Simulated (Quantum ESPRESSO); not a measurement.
# Monolayer T-SnS2, strain -2 %: surface electronic structure

Wanted: the bands by layer, the work function or ionisation potential, and valence spectra of monolayer T-SnS2, strain -2 %. Spin–orbit coupling is left out of the bands unless a step names it.

Method: DFT, PBEsol, plane waves, ultrasoft GBRV pseudopotentials, scalar-relativistic, in Quantum ESPRESSO 7.5.

This is a report of a sequence of runs, with most program output left out.

### Step 1. The structure

The cell holds 3 atoms: 2 S and 1 Sn. Cell: a = 3.566 Å, b = 3.566 Å, c = 17.934 Å, α = 90.0°, β = 90.0°, γ = 120.0°. It derives from SnS2. How the cell was made: sheets cut from a layered crystal; 1 sheet; biaxial strain (%): -2. Regions: L1, 1 atom (1 S); L2, 1 atom (1 Sn); L3, 1 atom (1 S). Vacuum lies along c.

### Step 2. Relaxing the atoms

The cut or typed positions aren't at rest, and spectra shift with geometry, so the relaxation comes first. A dispersion term is on.

Contents of relax.in:

```
&control
  calculation = 'relax'
  prefix = 'pes'
  outdir = './tmp'
  pseudo_dir = './pp'
  tprnfor = .true.
  nstep = 45
  forc_conv_thr = 0.00117
/
&system
  ibrav = 0
  nat = 3
  ntyp = 2
  ecutwfc = 40.0
  ecutrho = 200.0
  occupations = 'smearing'
  nbnd = 21
  smearing = 'fd'
  degauss = 0.00147
  vdw_corr = 'dft-d3'
  dftd3_version = 4
/
&electrons
  conv_thr = 1.8e-08
  mixing_beta = 0.3
  electron_maxstep = 120
  mixing_mode = 'local-TF'
/
&ions
/
ATOMIC_SPECIES
S 32.0600 s_pbesol_v1.4.uspp.F.UPF
Sn 118.7100 sn_pbesol_v1.4.uspp.F.UPF
CELL_PARAMETERS angstrom
 3.566220000 0.000000000 0.000000000
 -1.783110000 3.088437115 0.000000000
 0.000000000 0.000000000 17.934000000
ATOMIC_POSITIONS crystal
S 0.333333333 0.666666667 0.581799933
Sn 0.000000000 0.000000000 0.500000000
S 0.666666667 0.333333333 0.418200067
K_POINTS automatic
6 6 1 0 0 0
```

Started as:

```
$ OMP_NUM_THREADS=1 mpirun -n 4 pw.x -nk 4 -in relax.in > relax.out
```

Run time: 36 s. Hardware: 4 MPI ranks of Arm Neoverse V2, shared host; 2.4 min of CPU time.

Relaxation path:

```tsv
step	energy less that of the first step (eV)	largest force (eV/Å)
1	0.0000	0.3857
2	-0.0053	0.2866
3	-0.0094	0.1791
4	-0.0120	0.0195
5	-0.0120	0.0002
```

The atoms that moved most (Å):

```tsv
atom	dx	dy	dz	length
S3	0.000	0.000	-0.031	0.031
S1	0.000	0.000	0.031	0.031
```

The relaxed structure:

```cif
data_structure
_symmetry_space_group_name_H-M 'P 1'
_symmetry_Int_Tables_number 1
_cell_length_a 3.5662
_cell_length_b 3.5662
_cell_length_c 17.9340
_cell_angle_alpha 90.000
_cell_angle_beta 90.000
_cell_angle_gamma 120.000
_cell_volume 197.53
loop_
_atom_site_label
_atom_site_type_symbol
_atom_site_fract_x
_atom_site_fract_y
_atom_site_fract_z
_atom_site_occupancy
S1 S 0.33333 0.66667 0.58355 1
Sn2 Sn 0.00000 0.00000 0.50000 1
S3 S 0.66667 0.33333 0.41645 1
```

A gap read on the k-mesh alone can miss the band edges.

This step gave:

```
free energy       : -2817.1764 eV
Fermi energy      : -1.230 eV
gap on the k-mesh : 1.479 eV
```

The relaxation ends 4.0 meV an atom lower, with a largest force of 2.2e-4 eV/Å.

### Step 3. Self-consistent run

The self-consistent run comes first.

Contents of scf.in:

```
&control
  calculation = 'scf'
  prefix = 'pes'
  outdir = './tmp'
  pseudo_dir = './pp'
  tprnfor = .true.
/
&system
  ibrav = 0
  nat = 3
  ntyp = 2
  ecutwfc = 40.0
  ecutrho = 200.0
  occupations = 'smearing'
  nbnd = 21
  smearing = 'fd'
  degauss = 0.00147
/
&electrons
  conv_thr = 1.8e-08
  mixing_beta = 0.3
  electron_maxstep = 120
  mixing_mode = 'local-TF'
/
ATOMIC_SPECIES
S 32.0600 s_pbesol_v1.4.uspp.F.UPF
Sn 118.7100 sn_pbesol_v1.4.uspp.F.UPF
CELL_PARAMETERS angstrom
 3.566219930 0.000000000 0.000000000
 -1.783109960 3.088435610 0.000000000
 0.000000000 0.000000000 17.933999360
ATOMIC_POSITIONS crystal
S 0.333333330 0.666666670 0.583549170
Sn 0.000000000 0.000000000 0.500000000
S 0.666666670 0.333333330 0.416450830
K_POINTS automatic
12 12 1 0 0 0
```

Started as:

```
$ OMP_NUM_THREADS=1 mpirun -n 4 pw.x -nk 4 -in scf.in > scf.out
```

The job ended after 20 s (4 MPI ranks; 78 s of CPU time).

Numbers from this step:

| Quantity | Value |
| --- | --- |
| free energy | -2816.6284 eV |
| Fermi energy | -1.634 eV |
| gap on the k-mesh | 1.471 eV |

### Step 4. Planar potential and vacuum level

pp.x writes the bare plus Hartree potential and average.x takes its planar mean, whose flat part in the vacuum is the vacuum level.

Contents of pp.in:

```
&inputpp
  prefix = 'pes'
  outdir = './tmp'
  filplot = 'v.dat'
  plot_num = 11
/
```

Contents of average.in:

```
1
v.dat
1.0
400
3
3.779
```

Started as:

```
$ OMP_NUM_THREADS=1 pp.x -in pp.in > pp.out
$ OMP_NUM_THREADS=1 average.x < average.in > average.out
```

Run time: 1.8 s. Hardware: 1 MPI rank.

This step gave:

```yaml
ionisation_potential_upper_face: 6.571 eV
upper_vacuum_level_less_the_lowest_empty_level_kohn_sham_affinity: 5.101 eV
ionisation_potential_lower_face: 6.571 eV
```

From the valence-band maximum. Table of planar mean, electrostatic potential by z:

z (Å), planar mean, electrostatic potential (eV) and a bar from the least value:
```
      0.0        6.6 ##############################
      0.5        6.6 ##############################
      1.0        6.6 ##############################
      1.5        6.6 ##############################
      2.0        6.6 ##############################
      2.5        6.6 ##############################
      3.0        6.6 ##############################
      3.5        6.6 ##############################
      4.0        6.6 ##############################
      4.5        6.6 ##############################
      5.0        6.6 ##############################
      5.5        6.5 ##############################
      6.0        6.2 #############################
      6.5        4.6 ###########################
      7.0       -2.3 #################
      7.5       -9.4 ######
      8.0       -5.2 ############
      8.5       -8.8 #######
      9.0      -13.1 
      9.5       -7.8 ########
     10.0       -5.8 ###########
     10.5       -9.2 ######
     11.0       -0.9 ###################
     11.5        5.0 ############################
     12.0        6.2 ##############################
     12.5        6.5 ##############################
     13.0        6.6 ##############################
     13.5        6.6 ##############################
     14.0        6.6 ##############################
     14.5        6.6 ##############################
     15.0        6.6 ##############################
     15.5        6.6 ##############################
     16.0        6.6 ##############################
     16.5        6.6 ##############################
     17.0        6.6 ##############################
     17.5        6.6 ##############################
```

### Step 5. Bands by layer

The bands are solved at chosen points on the fixed potential, and their plane-wave coefficients give each state's share by layer.

Contents of bands.in:

```
&control
  calculation = 'bands'
  prefix = 'pes'
  outdir = './tmp'
  pseudo_dir = './pp'
  verbosity = 'high'
/
&system
  ibrav = 0
  nat = 3
  ntyp = 2
  ecutwfc = 40.0
  ecutrho = 200.0
  occupations = 'smearing'
  nbnd = 21
  smearing = 'fd'
  degauss = 0.00147
/
&electrons
  conv_thr = 1.8e-08
  mixing_beta = 0.3
  electron_maxstep = 120
  mixing_mode = 'local-TF'
  diago_full_acc = .true.
/
ATOMIC_SPECIES
S 32.0600 s_pbesol_v1.4.uspp.F.UPF
Sn 118.7100 sn_pbesol_v1.4.uspp.F.UPF
CELL_PARAMETERS angstrom
 3.566219930 0.000000000 0.000000000
 -1.783109960 3.088435610 0.000000000
 0.000000000 0.000000000 17.933999360
ATOMIC_POSITIONS crystal
S 0.333333330 0.666666670 0.583549170
Sn 0.000000000 0.000000000 0.500000000
S 0.666666670 0.333333330 0.416450830
K_POINTS crystal
48
 0.33333333 0.33333333 0.00000000 1
 0.31666667 0.31666667 0.00000000 1
 0.30000000 0.30000000 0.00000000 1
 0.28333333 0.28333333 0.00000000 1
 0.26666667 0.26666667 0.00000000 1
 0.25000000 0.25000000 0.00000000 1
 ! [... 40 more points ...]
 0.36666667 0.26666667 0.00000000 1
 0.35000000 0.30000000 0.00000000 1
```

Started as:

```
$ OMP_NUM_THREADS=1 mpirun -n 4 pw.x -nk 4 -in bands.in > bands.out
```

It took 27 s on 4 MPI ranks; 1.8 min of CPU time.

A(k,E), total over k along the path and E. Zero: valence-band maximum.

Ten even steps from '_' (0.02 eV⁻¹) to '@' (4.25 eV⁻¹), each cell a mean:
```
++++--::::--****::::--++****====--....::::----==--..==++++++
______....____..==++--......::::..::::::::..____..::________
__________________..--..__..--::..______..::::::..__________
______________________::--::________________________________
__________..::::----::______::::::__________________________
::------::::..______..::----..____::::________________::::::
______________________________________::::________::::______
__________________________________________::----::__________
____________________________________________________________
____________________..::--::::::::..________________________
____..::::------++**++%%@@%%++::..::::------------::..______
**++--....::==++--==##++--==##%%**----------------==++++++**
____..::::----....++--......::--==++--..____________________
______..--..__..++..__________..::..--++++++++++--..________
____::::__..--++..______________..::____........--==--::____
----::--------____________________..::______________::------
**++==----::__________________________::..____________::++**
____....________________________________..--::::::----::____
______________..::::::::::::::::::..________________________
__________..--::__________________..::::____________________
______..::..__________________________..::..________________
::::--..__________________________________..------------::::
```
Columns: k along the path (Å⁻¹) from 0 to 2.78; rows upwards: E (eV) from -7.23 to 5.93.

A(k,E), top over k along the path and E. Zero: valence-band maximum.

Values in eV⁻¹, 12 rows by 16 columns, each cell a mean:
```
0.36 0.27 0.27 0.39 0.41 0.34 0.33 0.33 0.28 0.20 0.25 0.26 0.31 0.28 0.36 0.38
0.01 0.02 0.02 0.02 0.04 0.16 0.16 0.18 0.17 0.10 0.11 0.18 0.20 0.07 0.01 0.01
0.07 0.13 0.22 0.22 0.21 0.19 0.15 0.18 0.20 0.13 0.02 0.01 0.01 0.01 0.03 0.07
0.23 0.16 0.05 0.02 0.02 0.02 0.07 0.04 0.02 0.10 0.21 0.17 0.08 0.22 0.25 0.23
0.01 0.01 0.01 0.01 0.02 0.03 0.04 0.03 0.03 0.02 0.03 0.08 0.18 0.05 0.02 0.01
0.07 0.18 0.24 0.25 0.45 0.58 0.92 0.71 0.35 0.32 0.34 0.35 0.36 0.24 0.10 0.06
0.52 0.39 0.36 0.56 0.43 0.68 0.40 0.60 0.75 0.52 0.28 0.24 0.26 0.38 0.50 0.52
0.03 0.18 0.25 0.16 0.39 0.06 0.02 0.03 0.19 0.27 0.44 0.46 0.46 0.40 0.18 0.03
0.53 0.34 0.32 0.32 0.03 0.01 0.01 0.01 0.02 0.18 0.12 0.03 0.03 0.11 0.33 0.53
0.20 0.22 0.12 0.02 0.03 0.03 0.03 0.03 0.03 0.02 0.13 0.22 0.23 0.23 0.25 0.21
0.01 0.01 0.06 0.20 0.22 0.23 0.23 0.23 0.23 0.21 0.12 0.02 0.03 0.02 0.02 0.01
0.10 0.13 0.12 0.02 0.01 0.01 0.01 0.01 0.01 0.01 0.07 0.16 0.16 0.15 0.13 0.10
```
Columns: k along the path (Å⁻¹) from 0 to 2.78; rows upwards: E (eV) from -7.23 to 5.93.

A(k,E), middle over k along the path and E. Zero: valence-band maximum.

Ten even steps from '_' (0.00 eV⁻¹) to '@' (1.04 eV⁻¹), each cell a mean:
```
##**======++####----++%%@@@@##++--....::::------::..++######
______......__..++**==::..::--::::::::::....____..::________
__________________..::..__..::--..______....::....__________
______________________::--::________________________________
__________..::::--::::______..::::__________________________
::::::::::::..________::::::..____::::________________::::::
______________________________________--::..______::::______
________________________________________..::----::__________
____________________________________________________________
________________________....________________________________
____............::::::--==--::__________......______________
::::..____....::::::==--..::====--::::::::..........::::::::
______..........__==::........::::--::..____________________
________..______==..__________....__::--========--..________
____....__..--++________________....____........::--::..____
....::--====--____________________..::______________::::::..
**++==::::..__________________________::..____________::==**
____..__________________________________..::::....::::..____
______________..------------------::________________________
__________::--::..________________::--::____________________
______::==::__________________________..--::________________
======--__________________________________::====--==========
```
Columns: k along the path (Å⁻¹) from 0 to 2.78; rows upwards: E (eV) from -7.23 to 5.93.

Peaks of A(k,E) at the labelled points: for each region the eleven nearest the zero at most, each over 6 % of that point's highest, and the highest may be left out; weight and spread sum the levels within three half widths or 0.3 eV, so near peaks share levels. Peaks of the spectral function, the first 40 of 63 rows:

```tsv
point	weight on	E (eV)	A (1/eV)	weight near the peak	rms spread of levels (eV)
K	total	-7.21	3.168	1	0
K	total	-3.91	6.547	2	0
K	total	-3.55	3.583	1	0
K	total	-0.93	6.37	2	0
K	total	2.57	3.194	1	0
K	total	5.83	6.346	2	0
K	top	-7.21	0.462	0.145	0
K	top	-3.91	1.767	0.536	0
K	top	-3.55	1.148	0.328	0
K	top	-0.93	2.164	0.68	0
K	top	2.57	1.107	0.347	0
K	top	5.83	1.679	0.529	0
K	middle	-7.21	1.19	0.376	0
K	middle	-3.91	1.552	0.486	0
K	middle	-3.55	0.289	0.057	0
K	middle	-0.93	0.745	0.234	0
K	middle	2.57	0.672	0.21	0
K	middle	5.83	2.018	0.636	0
Γ	total	-5.31	3.182	1	0
Γ	total	-1.25	3.336	1	0
Γ	total	-0.47	6.758	2	0
Γ	total	-0.05	6.704	2	0
Γ	total	2.67	3.232	1	0
Γ	total	3.91	3.239	1	0
Γ	total	5.53	6.465	2	0
Γ	top	-5.31	0.99	0.311	0
Γ	top	-1.25	1.023	0.307	0
Γ	top	-0.47	2.054	0.605	0
Γ	top	-0.05	2.213	0.664	0
Γ	top	2.67	0.646	0.199	0
Γ	top	3.91	0.635	0.195	0
Γ	top	5.53	1.111	0.339	0
Γ	middle	-5.31	0.967	0.304	0
Γ	middle	-1.25	0.503	0.152	0
Γ	middle	-0.47	0.841	0.253	0
Γ	middle	-0.07	0.595	0.172	0
Γ	middle	2.67	0.742	0.23	0
Γ	middle	3.91	0.759	0.234	0
Γ	middle	5.53	2.658	0.839	0
M	total	-7.01	3.194	1	0
```

States with weight above 0.08 nearest the zero at K of the zone, within the window kept, -7.2 to 6.0 eV (levels that the program groups as degenerate share a row):

```tsv
E (eV)	weight, total	weight, top	weight, middle
-7.20	1.00	0.14	0.38
-3.92	2.00	0.54	0.49
-3.53	1.00	0.33	0.06
-0.92	2.00	0.68	0.23
2.57	1.00	0.35	0.21
5.84	2.00	0.53	0.64
```

States with weight above 0.08 nearest the zero at Γ of the zone, within the window kept, -7.2 to 6.0 eV (levels that the program groups as degenerate share a row):

```tsv
E (eV)	weight, total	weight, top	weight, middle
-5.30	1.00	0.31	0.30
-1.25	1.00	0.31	0.15
-0.46	2.00	0.60	0.25
-0.06	2.00	0.66	0.17
2.68	1.00	0.20	0.23
3.91	1.00	0.20	0.23
5.54	2.00	0.34	0.84
```

States with weight above 0.08 nearest the zero at M of the zone, within the window kept, -7.2 to 6.0 eV (levels that the program groups as degenerate share a row):

```tsv
E (eV)	weight, total	weight, top	weight, middle
-7.01	1.00	0.20	0.31
-4.79	1.00	0.28	0.18
-2.39	1.00	0.32	0.20
-2.34	1.00	0.26	0.21
-0.77	1.00	0.32	0.14
-0.34	1.00	0.38	0.03
1.47	1.00	0.28	0.23
4.63	1.00	0.26	0.15
5.92	1.00	0.29	0.22
```

### Step 6. Results

* ionisation potential: 6.57 eV
* electron affinity (Kohn–Sham): 5.10 eV

In words: The valence top of monolayer T-SnS2, strain -2 % lies 6.57 eV below the vacuum and the lowest empty level 5.10 eV. The gap on the path is indirect, from a point between Γ and M to M. The strain counts from the parent's lattice, not from this functional's own. Spin–orbit coupling is left out, which matters for the heavy atoms here. The affinity uses the Kohn–Sham gap, which is too small, so the true affinity is lower and the true ionisation potential usually higher.

[Logs are printed without paths, hosts, clocks, repeated set-up lines and the standing remarks that a program may print on its own settings, such as how far it seeks lower states.]

[Hosts, paths, dates, database ids (printed as entryN), source tags and the programs' standing remarks are cut or masked in the printed files.]

[Maps of the electrostatic potential energy from the unnamed code leave out the sawtooth potential of an applied field or a dipole correction, so their vacuum need not be flat; work functions include it.]
